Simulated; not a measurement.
**Be3N2 (P6_3/mmc): N_i (9-fold void), q = −2**

How does the lattice of Be3N2 (P6_3/mmc) respond to N_i (9-fold void) at charge −2, and which states lie at the filling edge? The model is a cell of 120 host atoms with 1 N put in.

Program: an electronic-structure code. Level of theory: plane-wave PAW DFT, PBEsol; relaxation and single points of a defect supercell at fixed charge in a uniform background. Results are calculated unless marked as measured.

## Step 1: Starting point

The cell holds 121 atoms: 72 Be and 49 N. Cell: a = 9.829 Å, b = 9.829 Å, c = 9.710 Å, α = 90.0°, β = 90.0°, γ = 120.0°. It derives from Be3N2 (space group P6_3/mmc). Nearest the centre at fractional (0.500, 0.833, 0.836): N121 at 0.00 Å, N118 at 1.84 Å, Be107 at 1.84 Å, Be48 at 1.84 Å, N60 at 1.84 Å, N89 at 1.84 Å, Be76 at 1.84 Å, Be97 at 1.84 Å. The cell carries charge −2.

Known beforehand: the electronic dielectric constant, (4.54, 4.54, 5.47), and the static one, (11.71, 11.71, 32.82), from a response run on this crystal (DFPT, PBEsol) at that run's own cell.

The cell's shortest repeat is 9.7 Å.

The run is spin-polarised, with the moment locked to 1 μB.

## Step 2: Geometry, PBEsol

Random displacements of about 0.05 Å break the site symmetry at the start, so that the relaxation can reach a distorted minimum if there is one. Forces are taken at one point at (¼, ¼, ¼). The cell holds 2 electrons more than the neutral one, with a uniform background that keeps it neutral on the whole. The electron count is odd, so at least one spin is unpaired; this run locks the moment at 1 μB.

Input file qm2_M1.relax/input.yaml:

```yaml
crystal:
  lattice:
    - [8.51188336, 4.91433815, 0.0]
    - [-8.51188336, 4.91433815, 0.0]
    - [0.0, 0.0, 9.71005664]
  atoms:
    - { symbol: Be, position: [0.0, 0.33333333, 0.07824696] }
    - { symbol: Be, position: [0.16666667, 0.16666667, 0.07824696] }
    - { symbol: Be, position: [0.33333333, 0.0, 0.07824696] }
    - { symbol: Be, position: [0.0, 0.16666667, 0.57824696] }
    - { symbol: Be, position: [0.16666667, 0.0, 0.57824696] }
    - { symbol: Be, position: [0.33333333, 0.33333333, 0.57824696] }
    - { symbol: Be, position: [0.0, 0.16666667, 0.92175304] }
    - { symbol: Be, position: [0.16666667, 0.0, 0.92175304] }
    - { symbol: Be, position: [0.33333333, 0.33333333, 0.92175304] }
    - { symbol: Be, position: [0.0, 0.33333333, 0.42175304] }
    - { symbol: Be, position: [0.16666667, 0.16666667, 0.42175304] }
    - { symbol: Be, position: [0.33333333, 0.0, 0.42175304] }
    - { symbol: Be, position: [0.0, 0.0, 0.25] }
    - { symbol: Be, position: [0.16666667, 0.33333333, 0.25] }
    - { symbol: Be, position: [0.33333333, 0.16666667, 0.25] }
    - { symbol: Be, position: [0.0, 0.0, 0.75] }
    - { symbol: Be, position: [0.16666667, 0.33333333, 0.75] }
    - { symbol: Be, position: [0.33333333, 0.16666667, 0.75] }
    - { symbol: "N", position: [0.0, 0.0, 0.0] }
    - { symbol: "N", position: [0.16666667, 0.33333333, 0.0] }
    - { symbol: "N", position: [0.33333333, 0.16666667, 0.0] }
    - { symbol: "N", position: [0.0, 0.0, 0.5] }
    - { symbol: "N", position: [0.16666667, 0.33333333, 0.5] }
    - { symbol: "N", position: [0.33333333, 0.16666667, 0.5] }
    - { symbol: "N", position: [0.0, 0.33333333, 0.25] }
    - { symbol: "N", position: [0.16666667, 0.16666667, 0.25] }
    - { symbol: "N", position: [0.33333333, 0.0, 0.25] }
    - { symbol: "N", position: [0.0, 0.16666667, 0.75] }
    - { symbol: "N", position: [0.16666667, 0.0, 0.75] }
    - { symbol: "N", position: [0.33333333, 0.33333333, 0.75] }
    - { symbol: Be, position: [0.0, 0.83333333, 0.07824696] }
    - { symbol: Be, position: [0.16666667, 0.66666667, 0.07824696] }
    - { symbol: Be, position: [0.33333333, 0.5, 0.07824696] }
    - { symbol: Be, position: [0.0, 0.66666667, 0.57824696] }
    - { symbol: Be, position: [0.16666667, 0.5, 0.57824696] }
    - { symbol: Be, position: [0.33333333, 0.83333333, 0.57824696] }
    - { symbol: Be, position: [0.0, 0.66666667, 0.92175304] }
    - { symbol: Be, position: [0.16666667, 0.5, 0.92175304] }
    - { symbol: Be, position: [0.33333333, 0.83333333, 0.92175304] }
    - { symbol: Be, position: [0.0, 0.83333333, 0.42175304] }
    - { symbol: Be, position: [0.16666667, 0.66666667, 0.42175304] }
    - { symbol: Be, position: [0.33333333, 0.5, 0.42175304] }
    - { symbol: Be, position: [0.0, 0.5, 0.25] }
    - { symbol: Be, position: [0.16666667, 0.83333333, 0.25] }
    - { symbol: Be, position: [0.33333333, 0.66666667, 0.25] }
    - { symbol: Be, position: [0.0, 0.5, 0.75] }
    - { symbol: Be, position: [0.16666667, 0.83333333, 0.75] }
    - { symbol: Be, position: [0.33333333, 0.66666667, 0.75] }
    - { symbol: "N", position: [0.0, 0.5, 0.0] }
    - { symbol: "N", position: [0.16666667, 0.83333333, 0.0] }
    - { symbol: "N", position: [0.33333333, 0.66666667, 0.0] }
    - { symbol: "N", position: [0.0, 0.5, 0.5] }
    - { symbol: "N", position: [0.16666667, 0.83333333, 0.5] }
    - { symbol: "N", position: [0.33333333, 0.66666667, 0.5] }
    - { symbol: "N", position: [0.0, 0.83333333, 0.25] }
    - { symbol: "N", position: [0.16666667, 0.66666667, 0.25] }
    - { symbol: "N", position: [0.33333333, 0.5, 0.25] }
    - { symbol: "N", position: [0.0, 0.66666667, 0.75] }
    - { symbol: "N", position: [0.16666667, 0.5, 0.75] }
    - { symbol: "N", position: [0.33333333, 0.83333333, 0.75] }
    - { symbol: Be, position: [0.5, 0.33333333, 0.07824696] }
    - { symbol: Be, position: [0.66666667, 0.16666667, 0.07824696] }
    - { symbol: Be, position: [0.83333333, 0.0, 0.07824696] }
    - { symbol: Be, position: [0.5, 0.16666667, 0.57824696] }
    - { symbol: Be, position: [0.66666667, 0.0, 0.57824696] }
    - { symbol: Be, position: [0.83333333, 0.33333333, 0.57824696] }
    - { symbol: Be, position: [0.5, 0.16666667, 0.92175304] }
    - { symbol: Be, position: [0.66666667, 0.0, 0.92175304] }
    - { symbol: Be, position: [0.83333333, 0.33333333, 0.92175304] }
    - { symbol: Be, position: [0.5, 0.33333333, 0.42175304] }
    - { symbol: Be, position: [0.66666667, 0.16666667, 0.42175304] }
    - { symbol: Be, position: [0.83333333, 0.0, 0.42175304] }
    - { symbol: Be, position: [0.5, 0.0, 0.25] }
    - { symbol: Be, position: [0.66666667, 0.33333333, 0.25] }
    - { symbol: Be, position: [0.83333333, 0.16666667, 0.25] }
    - { symbol: Be, position: [0.5, 0.0, 0.75] }
    - { symbol: Be, position: [0.66666667, 0.33333333, 0.75] }
    - { symbol: Be, position: [0.83333333, 0.16666667, 0.75] }
    - { symbol: "N", position: [0.5, 0.0, 0.0] }
    - { symbol: "N", position: [0.66666667, 0.33333333, 0.0] }
    - { symbol: "N", position: [0.83333333, 0.16666667, 0.0] }
    - { symbol: "N", position: [0.5, 0.0, 0.5] }
    - { symbol: "N", position: [0.66666667, 0.33333333, 0.5] }
    - { symbol: "N", position: [0.83333333, 0.16666667, 0.5] }
    - { symbol: "N", position: [0.5, 0.33333333, 0.25] }
    - { symbol: "N", position: [0.66666667, 0.16666667, 0.25] }
    - { symbol: "N", position: [0.83333333, 0.0, 0.25] }
    - { symbol: "N", position: [0.5, 0.16666667, 0.75] }
    - { symbol: "N", position: [0.66666667, 0.0, 0.75] }
    - { symbol: "N", position: [0.83333333, 0.33333333, 0.75] }
    - { symbol: Be, position: [0.5, 0.83333333, 0.07824696] }
    - { symbol: Be, position: [0.66666667, 0.66666667, 0.07824696] }
    - { symbol: Be, position: [0.83333333, 0.5, 0.07824696] }
    - { symbol: Be, position: [0.5, 0.66666667, 0.57824696] }
    - { symbol: Be, position: [0.66666667, 0.5, 0.57824696] }
    - { symbol: Be, position: [0.83333333, 0.83333333, 0.57824696] }
    - { symbol: Be, position: [0.5, 0.66666667, 0.92175304] }
    - { symbol: Be, position: [0.66666667, 0.5, 0.92175304] }
    - { symbol: Be, position: [0.83333333, 0.83333333, 0.92175304] }
    - { symbol: Be, position: [0.5, 0.83333333, 0.42175304] }
    - { symbol: Be, position: [0.66666667, 0.66666667, 0.42175304] }
    - { symbol: Be, position: [0.83333333, 0.5, 0.42175304] }
    - { symbol: Be, position: [0.5, 0.5, 0.25] }
    - { symbol: Be, position: [0.66666667, 0.83333333, 0.25] }
    - { symbol: Be, position: [0.83333333, 0.66666667, 0.25] }
    - { symbol: Be, position: [0.5, 0.5, 0.75] }
    - { symbol: Be, position: [0.66666667, 0.83333333, 0.75] }
    - { symbol: Be, position: [0.83333333, 0.66666667, 0.75] }
    - { symbol: "N", position: [0.5, 0.5, 0.0] }
    - { symbol: "N", position: [0.66666667, 0.83333333, 0.0] }
    - { symbol: "N", position: [0.83333333, 0.66666667, 0.0] }
    - { symbol: "N", position: [0.5, 0.5, 0.5] }
    - { symbol: "N", position: [0.66666667, 0.83333333, 0.5] }
    - { symbol: "N", position: [0.83333333, 0.66666667, 0.5] }
    - { symbol: "N", position: [0.5, 0.83333333, 0.25] }
    - { symbol: "N", position: [0.66666667, 0.66666667, 0.25] }
    - { symbol: "N", position: [0.83333333, 0.5, 0.25] }
    - { symbol: "N", position: [0.5, 0.66666667, 0.75] }
    - { symbol: "N", position: [0.66666667, 0.5, 0.75] }
    - { symbol: "N", position: [0.83333333, 0.83333333, 0.75] }
    - { symbol: "N", position: [0.5, 0.833333, 0.835757] }
  host:
    repeats: [2, 2, 1]
    atoms:
      - { symbol: Be, position: [0.0, 0.66666667, 0.07824696] }
      - { symbol: Be, position: [0.33333333, 0.33333333, 0.07824696] }
      # ... 28 more atoms of the perfect host
total_charge: -2
basis:
  ecutwfc: 420
  xc_grid: 2
hamiltonian:
  xc: pbesol
kpoints:
  mp_grid: { grid: [1, 1, 1], shift: [0.25, 0.25, 0.25] }
magnetization:
  spin_polarized: true
  initial_magnetization: 1
  spin_locking: { lock_magnetization: hard }
scf:
  occupations: { method: fixed }
  max_iter: 100
output:
  forces: true
  charged_corrections:
    epsilon: [4.54, 4.54, 5.47]
    static_epsilon: [11.71, 11.71, 32.82]
    defect_position: [0.5, 0.833333, 0.835757]
relax:
  f_tol: 0.02
  max_steps: 80
  random_displacement: { amplitude: 0.05, seed: 1650 }
checkpoint:
  write: "../qm2_M1.relax.run"
  compress: false
  write_wavefunctions: true
  write_every: 100000
```

On the command line:

```console
> dft run input.yaml --threads 4 --pin off --max-ram 7536MiB --backend cpu --events-out ev --progress --plain --runs-dir out
```

Numbers of over 12 decimals in the logs are rounded to 6 here.

The program printed:

```text
[... repeated set-up lines and file paths are left out, and long positions are rounded to six places ...]
Engine: dft, x86_64-unknown-linux-gnu
Pseudopotentials: kind: paw
Pseudopotential: Be, paw, valence charge 2, recommended cutoff 420 eV (normal), Be.paw
Pseudopotential: N, paw, valence charge 5, recommended cutoff 420 eV (normal), N.paw
Functional definition: PBEsol
  exchange = pbesol_x
  correlation = pbesol_c
Crystal: 121 atoms, lattice volume = 812.349 Å³
Basis set: ecut = 420 eV, 15933 PW (Γ), exchange–correlation on 144×144×144 points (8 copies of the dense FFT grid, shifted against one another)
Bands: 317, of which v1, the nominal top of the filled ones, is band 196 counted from 1 (195 counted from 0)
Symmetry: 1 space group operations
k-points: 1
Non-local potential: Be, projectors of the file, l = 0: 2, l = 1: 2, l = 2: 1
Non-local potential: N, projectors of the file, l = 0: 2, l = 1: 2, l = 2: 1
PAW form: soft (Blöchl's): semilocal exchange-correlation on the pseudo side does not see the compensation charge
PAW frozen core: Be, regenerated for the run's functional, and the local potential with it (the file was generated under x = pbe(κ = 0.804, μ = 0.219515), c = pbe(β = 0.066725))
PAW frozen core: N, regenerated for the run's functional, and the local potential with it (the file was generated under x = pbe(κ = 0.804, μ = 0.219515), c = pbe(β = 0.066725))
PAW one-centre angular grid: Be, 110 points (default); XC on 64 Gauss nodes
PAW one-centre angular grid: N, 110 points (default); XC on 64 Gauss nodes
Initial density: superposition of atomic densities (chi_scale 0.1, normalization cell, long waves kept (reshape's long-wave potential 0.23 eV rms))
Starting moments: Σ|m| = 1 μB on 121 of 121 sites
Initial wavefunctions: pseudopotential atomic-orbital guess
Functional: x = pbesol(κ = 0.804, μ = 0.123457), c = pbesol(β = 0.046)
SCF iter   1: F=—  HF=-25185.071730 eV  |F-HF|=—  |Δ(HF+E_count)|=         —  Δρ=5.78e-2 (↑5.78e-2 ↓5.74e-2)  dr2=1.24e2  dr2_m=3.37e-1  M=1.000 μB ∫|m|=1.001 μB  β_m=0.30  ethr=3.10e-3  ⟨swp⟩=6.0  Hψ=2362  notcnv=0  defer=236
preconditioner: auto → Resta (q_TF=auto, 2.415 Å⁻¹)  ε∞=3.5  [insulator: Δε(μ)=0.251 eV  Ē_g=16.313 eV  n_scr=198 (ndim 8)  ℏωp=25.8 eV  f_vac=0.000  ε∞_Penn≈3.5]
spin=Collinear: Resta preconditioning applied to the charge; magnetization (m = ρ↑ − ρ↓) channel mixes plain (no charge-response kernel on spin).
SCF iter   2: F=—  HF=-25157.332104 eV  |F-HF|=—  |Δ(HF+E_count)|=    2.77e1  Δρ=3.09e-2 (↑2.96e-2 ↓3.09e-2)  dr2=3.36e1  dr2_m=2.03e-1  M=1.000 μB ∫|m|=1.015 μB  β_m=0.44  ethr=3.10e-3  ⟨swp⟩=2.5  Hψ=1058  notcnv=0  defer=230
SCF iter   3: F=—  HF=-25149.709078 eV  |F-HF|=—  |Δ(HF+E_count)|=    7.62e0  Δρ=1.78e-2 (↑1.78e-2 ↓1.68e-2)  dr2=1.06e1  dr2_m=1.01e-1  M=1.000 μB ∫|m|=1.047 μB  β_m=0.44  ethr=3.10e-3  ⟨swp⟩=3.5  Hψ=825  notcnv=0  defer=237
SCF iter   4: F=—  HF=-25148.474958 eV  |F-HF|=—  |Δ(HF+E_count)|=    1.23e0  Δρ=9.58e-3 (↑8.47e-3 ↓9.58e-3)  dr2=1.96e0  dr2_m=3.75e-2  M=1.000 μB ∫|m|=1.132 μB  β_m=0.56  ethr=2.71e-3  ⟨swp⟩=2.5  Hψ=959  notcnv=0  defer=232
SCF iter   5: F=—  HF=-25148.266268 eV  |F-HF|=—  |Δ(HF+E_count)|=   2.09e-1  Δρ=2.43e-3 (↑2.13e-3 ↓2.43e-3)  dr2=1.20e-1  dr2_m=6.36e-3  M=1.000 μB ∫|m|=1.200 μB  β_m=0.58  ethr=5.02e-4  ⟨swp⟩=2.0  Hψ=657  notcnv=0  defer=239
SCF iter   6: F=—  HF=-25148.265198 eV  |F-HF|=—  |Δ(HF+E_count)|=   1.07e-3  Δρ=1.07e-3 (↑5.82e-4 ↓1.07e-3)  dr2=1.02e-2  dr2_m=2.34e-3  M=1.000 μB ∫|m|=1.247 μB  β_m=0.79  ethr=3.07e-5  ⟨swp⟩=3.0  Hψ=804  notcnv=0  defer=239
SCF iter   7: F=—  HF=-25148.269186 eV  |F-HF|=—  |Δ(HF+E_count)|=   3.99e-3  Δρ=4.25e-4 (↑2.59e-4 ↓4.25e-4)  dr2=2.59e-3  dr2_m=3.94e-4  M=1.000 μB ∫|m|=1.277 μB  β_m=0.76  ethr=2.61e-6  ⟨swp⟩=2.5  Hψ=800  notcnv=0  defer=239
SCF iter   8: F=—  HF=-25148.269061 eV  |F-HF|=—  |Δ(HF+E_count)|=   1.25e-4  Δρ=1.63e-4 (↑1.02e-4 ↓1.63e-4)  dr2=1.70e-4  dr2_m=9.83e-5  M=1.000 μB ∫|m|=1.287 μB  β_m=0.82  ethr=6.61e-7  ⟨swp⟩=2.0  Hψ=1026  notcnv=0  defer=239
SCF iter   9: F=—  HF=-25148.269121 eV  |F-HF|=—  |Δ(HF+E_count)|=   6.04e-5  Δρ=8.24e-5 (↑4.03e-5 ↓8.24e-5)  dr2=4.97e-5  dr2_m=2.15e-5  M=1.000 μB ∫|m|=1.294 μB  β_m=0.91  ethr=4.35e-8  ⟨swp⟩=3.0  Hψ=799  notcnv=0  defer=239
SCF iter  10: F=—  HF=-25148.269140 eV  |F-HF|=—  |Δ(HF+E_count)|=   1.85e-5  Δρ=3.60e-5 (↑2.59e-5 ↓3.60e-5)  dr2=3.20e-5  dr2_m=1.54e-6  M=1.000 μB ∫|m|=1.298 μB  β_m=0.82  ethr=1.27e-8  ⟨swp⟩=3.0  Hψ=800  notcnv=0  defer=239
SCF iter  11: F=—  HF=-25148.269136 eV  |F-HF|=—  |Δ(HF+E_count)|=   3.87e-6  Δρ=1.39e-5 (↑1.14e-5 ↓1.39e-5)  dr2=2.95e-6  dr2_m=3.48e-7  M=1.000 μB ∫|m|=1.299 μB  β_m=0.76  ethr=2.56e-9  ⟨swp⟩=2.0  Hψ=1444  notcnv=0
SCF iter  12: F=-25148.269136 eV  HF=-25148.269136 eV  |F-HF|=2.12e-8  |Δ(HF+E_count)|=   1.52e-7  Δρ=2.41e-6 (↑2.41e-6 ↓2.15e-6)  dr2=9.35e-8  dr2_m=1.12e-8  M=1.000 μB ∫|m|=1.300 μB  ethr=7.54e-10  ⟨swp⟩=3.0  Hψ=1311  notcnv=0
SCF 1 converged in 12 iterations: F = -25148.269136 eV  dr2 = 9.35e-8
  greatest PAW one-centre occupation: 0.871 electrons in one spin orbital (limit 2), on the N atom at site 120 (counted from 0), in its partial waves of l = 0
[...]
relax step  10: F+E_penalty+E_count = -25159.98661903 eV  Δ(F+E_penalty+E_count) = -1.108e-2 eV  max|allowed force component| = 1.641e-1 eV/Å  Δτ_max = 0.0174 Å  (4 SCF iters, dr2 threshold 2.79e-5 eV, accepted)
relax step  11: F+E_penalty+E_count = -25160.00068449 eV  Δ(F+E_penalty+E_count) = -1.407e-2 eV  max|allowed force component| = 1.191e-1 eV/Å  Δτ_max = 0.1391 Å  (6 SCF iters, dr2 threshold 7.32e-6 eV, accepted)
relax step  12: F+E_penalty+E_count = -25160.00555626 eV  Δ(F+E_penalty+E_count) = -4.872e-3 eV  max|allowed force component| = 5.345e-2 eV/Å  Δτ_max = 0.0435 Å  (5 SCF iters, dr2 threshold 3.86e-6 eV, accepted)
relax step  13: F+E_penalty+E_count = -25160.00712548 eV  Δ(F+E_penalty+E_count) = -1.569e-3 eV  max|allowed force component| = 3.663e-2 eV/Å  Δτ_max = 0.0422 Å  (6 SCF iters, dr2 threshold 5.75e-7 eV, accepted)
[...]
relax step  14: F+E_penalty+E_count = -25160.00744503 eV  Δ(F+E_penalty+E_count) = -3.196e-4 eV  max|allowed force component| = 9.898e-3 eV/Å  Δτ_max = 0.0099 Å  (6 SCF iters, accepted)
NSCF: frozen V_eff on 1 k-points
the band table was solved once a step of the walk had ended and its energy, with any forces and stress, was formed, with the checks that follow a solve (3187 applications of the Hamiltonian). They found nothing against the state; [...]
SCF converged after 6 iterations
Stability checked in part: among states of this total moment the steps that led to this state did not find it unstable. No probe was made; neither looks for a lower state of another moment (fixed_total_moment; see scf.lower_state_search)
Magnetization: 1.0000 μB (196.0000 up, 195.0000 down)
Absolute magnetization: 1.0717 μB (∫|ρ↑−ρ↓|, with the PAW one-centre terms)
Spin contamination: 0.0021 ħ² per cell (⟨S²⟩ above its minimum at these occupations)
Per-site moments (μB) at R_I (Å): [(3.771236647995544e-5, 0.689091), (-4.0757900621486124e-5, 0.695934), (0.000838693, 0.661662), [... 118 left out ...]
Free energy (F): -25160.007445 eV
Harris-Foulkes:  -25160.007445 eV  (|F-HF|=2.22e-9)
Internal energy: -25160.007445 eV  (E = F + TS)
E sigma→0 (E₀):  -25160.007445 eV
Fermi energy:    9.940098 (↑ 9.940098, ↓ 8.228299) eV
--- Per-component energies (eV) ---
  E_band       = 727.493649
  E_kinetic    = 8173.257593
  E_local      = -9967.190740  (includes V_loc(G=0)·N_el)
  E_nonlocal   = 2578.888017
  E_hartree    = 3179.583401
  E_xc         = -4425.854597
  E_vxc        = -5349.391874  (∫ρ·V_xc dr)
  E_paw        = -10149.166253  (= ΣΔE_a)
  E_vpaw       = -1067.241123  (= ΣTr[D̂ρ^β])
  E_aug_tail   = 0.004748  (compensation charges beyond the density's cutoff)
  E_ewald      = -14551.592711
  E_core_change = 2.063098  (= ΣΔE_core)
  E_smearing   = -0.000000  (= −TS)
  E_closure    = 0.000000  (closes the sum)
  E_deformation_potential = -37.642378  (in the stress; not in F)
  Σ components = -25160.007445   (vs F -25160.007445, Δ=0.00e0)
--- Forces (eV/Å), atoms counted from 1 ---
  atom   1  Be     0.00071364    -0.00013011     0.00175571
  atom   2  Be    -0.00005089     0.00209511     0.00070826
  [... 36 atoms left out ...]
  atom  39  Be     0.00147335     0.00501731     0.00158382
  [... 8 atoms left out ...]
  atom  48  Be    -0.00074611    -0.00095687    -0.00259223
  [... 11 atoms left out ...]
  atom  60  N     -0.00144772     0.00010085     0.00053090
  [... 7 atoms left out ...]
  atom  68  Be    -0.00363057    -0.00386042     0.00105611
  [... 7 atoms left out ...]
  atom  76  Be     0.00218330     0.00033748    -0.00646418
  [... 12 atoms left out ...]
  atom  89  N     -0.00099212     0.00112142     0.00153634
  [... 7 atoms left out ...]
  atom  97  Be    -0.00429617     0.00198025    -0.00989845
  [... 9 atoms left out ...]
  atom 107  Be    -0.00073715     0.00132112    -0.00219896
  [... 10 atoms left out ...]
  atom 118  N      0.00194649    -0.00067657    -0.00274787
  [... 2 atoms left out ...]
  atom 121  N      0.00910945    -0.00550980     0.00554545
  max |Σ_I F_I| component: 5.23e-6 eV/Å
--- Charged-cell corrections in eV (Makov–Payne, q = -2.000 e, ε = [11.710, 11.710, 32.820]) ---
  F (periodic)     = -25160.007445  (uncorrected; the corrections below are reported, never added to it)
  E_corr1          = +0.497151  (monopole, q²α_M/2ε̄L, of the cell on which ε is isotropic)
  F Makov-Payne    = -25159.510294  (F + E_corr1; no measured alignment; for a localised charge, not one spread in a band: unchecked)
  no potential alignment in this run, which stands beside a crystal: run the host's input off dft write-host-input, and read the two finished runs by dft place-levels (neither reads a slab, a wire or a sheet, whose cell leaves a vacuum)
--- Band table (eV) ---
  k-point 0 ↑: bands = ["-8.3815", "-8.1311", "-7.9188", "-7.8563", [... 309 left out ...] "19.6788", "19.7364", "19.7518", "19.7813"]
  k-point 0 ↓: bands = ["-8.2398", "-8.0353", "-7.9121", "-7.8523", [... 309 left out ...] "19.6859", "19.7441", "19.7569", "19.7877"]
--- Relaxed structure (14 steps of the walk, 14 accepted, 0 SCFs on fresh bases) ---
  F+E_penalty+E_count = -25160.00744503 eV   max|allowed force component| = 9.898e-3 eV/Å
  atoms:
    - { symbol: Be, position: [-0.003004, 0.329333, 0.075359] }
    - { symbol: Be, position: [0.164648, 0.162064, 0.075718] }
    [... 36 atoms left out ...]
    - { symbol: Be, position: [0.314745, 0.806011, 0.902711] }
    [... 8 atoms left out ...]
    - { symbol: Be, position: [0.329125, 0.660611, 0.722526] }
    [... 11 atoms left out ...]
    - { symbol: N, position: [0.318751, 0.820355, 0.731820] }
    [... 7 atoms left out ...]
    - { symbol: Be, position: [0.684881, -0.009535, 0.903296] }
    [... 7 atoms left out ...]
    - { symbol: Be, position: [0.499963, -0.016922, 0.765908] }
    [... 12 atoms left out ...]
    - { symbol: N, position: [0.680914, 0.001349, 0.731921] }
    [... 7 atoms left out ...]
    - { symbol: Be, position: [0.500088, 0.732522, 0.913742] }
    [... 9 atoms left out ...]
    - { symbol: Be, position: [0.670575, 0.831315, 0.722624] }
    [... 10 atoms left out ...]
    - { symbol: N, position: [0.499808, 0.669703, 0.748754] }
    [... 2 atoms left out ...]
    - { symbol: N, position: [0.499860, 0.909534, 0.917019] }
```

Wall time 3.4 min (4 threads of Intel Xeon Platinum 8488C (Sapphire Rapids), shared host); peak memory 3 GiB; 13 min of CPU time.

(Continued in part 2 of 2.)

[Logs are printed without paths, hosts, clocks, repeated set-up lines and the standing remarks that a program may print on its own settings, such as how far it seeks lower states.]

[Hosts, paths, dates, database ids (printed as entryN), source tags and the programs' standing remarks are cut or masked in the printed files.]

[A defect's name tells the site on which it was built; relaxed atoms can leave that site.]

[For some hosts the program warned that the k-mesh of the response run may be too coarse for force constants and the static dielectric constant; such warnings are not shown here.]
